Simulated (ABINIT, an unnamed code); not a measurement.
# BP: heat capacity C_V against temperature, fitted and tested on a withheld row

System: BP, 1 B and 1 P in the cell, space group F-43m. Cell as run: a = 3.173, b = 3.173, c = 3.173 Å, angles 60.0, 60.0, 60.0°, 2 atoms.

Method: DFT LDA, scalar-relativistic, plane waves, PseudoDojo norm-conserving pseudopotentials (ABINIT 10.8.3). Settings shared by all rows: cutoff 34 Ha, 8×8×8 k-mesh, nonlocal form spherical harmonics, fixed occupations, 4×4×4 q-mesh, DOS mesh 17×17×17. These are harmonic frequencies at zero temperature: anharmonic shifts and linewidths and thermal expansion are left out. Electron-phonon shifts of the levels were run after this but are left out: their k mesh was shifted and missed the band edges. The cutoff lies under the value recommended for these files.

Harmonic thermodynamic functions per atom, summed over the density of states scaled to three modes an atom; melting is ignored.

The table, with one value held back:

| temperature (K) | heat capacity C_V (J/mol-atom/K) |
| --- | --- |
| 0 | 0.00 |
| 50 | 0.36 |
| 100 | 2.90 |
| 200 | 9.33 |
| 300 | 14.46 |
| 400 | 17.82 |
| 500 | 19.90 |
| 600 | 21.24 |
| 700 | 22.12 |
| 800 | 22.73 |
| 900 | ? |
| 1000 | 23.49 |

**Question.** Choose a law, fit it, and give the withheld heat capacity C_V (temperature = 900 K).

**Law.** At high temperature the harmonic heat capacity approaches 3R as C_V = 3R (1 − Θ²/20T²), a straight line in 1/T², with Θ the second-moment Debye temperature. Only rows above 0.85 × 3R are used. In symbols, C_V = c0 + c1 (10⁴/T²), with heat capacity C_V in J/mol-atom/K.

**Fit.** Least squares on 4 rows: the means are 0.0184528 for 10⁴/T² and 22.395 for the value; the sums about the means are Sxx = 1.7023e-4 and Sxy = -0.0215114. So c1 = Sxy/Sxx = -126.368 and c0 = 22.395 − c1 × 0.0184528 = 24.7268.

| temperature (K) | 10⁴/T² | computed | fit | computed − fit |
| --- | --- | --- | --- | --- |
| 600 | 0.027778 | 21.24 | 21.217 | 0.023 |
| 700 | 0.020408 | 22.12 | 22.148 | -0.028 |
| 800 | 0.015625 | 22.73 | 22.752 | -0.022 |
| 1000 | 0.01 | 23.49 | 23.463 | 0.027 |

The intercept, 24.73, stands against 3R = 24.94 J/(mol K). From the slope, Θ = √(−20 × 10⁴ c1 / c0) = 1010 K. The 1/T⁴ term that the line leaves out flattens the slope, so this Θ is somewhat low.

**Prediction.** At temperature = 900 K, 10⁴/T² = 0.012346, so the law predicts 23.167 J/mol-atom/K. The computed value is 23.16 J/mol-atom/K, within one unit of its last digit of the prediction. The row lies between fitted rows, so this is an interpolation. The miss is of the size of the rounding of the printed values.

Wall times in the study that this comes from, which may hold more runs than are used here (ABINIT, LDA, BP, 2 atoms, k-mesh 8×8×8, cutoff 34 Ha), on shared hosts:

| run | q-mesh | hardware | wall time |
| --- | --- | --- | --- |
| single point | – | 4 MPI ranks of Arm Neoverse V2 | 3 s |
| phonons by linear response | 4×4×4 | 4 MPI ranks of Arm Neoverse V2 | 22 min |
| phonon density of states | 4×4×4 | 1 thread of Arm Neoverse V2 | 2.9 s |

Each time is that of one step. Some steps read the files of earlier runs, which need not all be listed here.

[Hosts, paths, dates, database ids (printed as entryN), source tags and the programs' standing remarks are cut or masked in the printed files.]
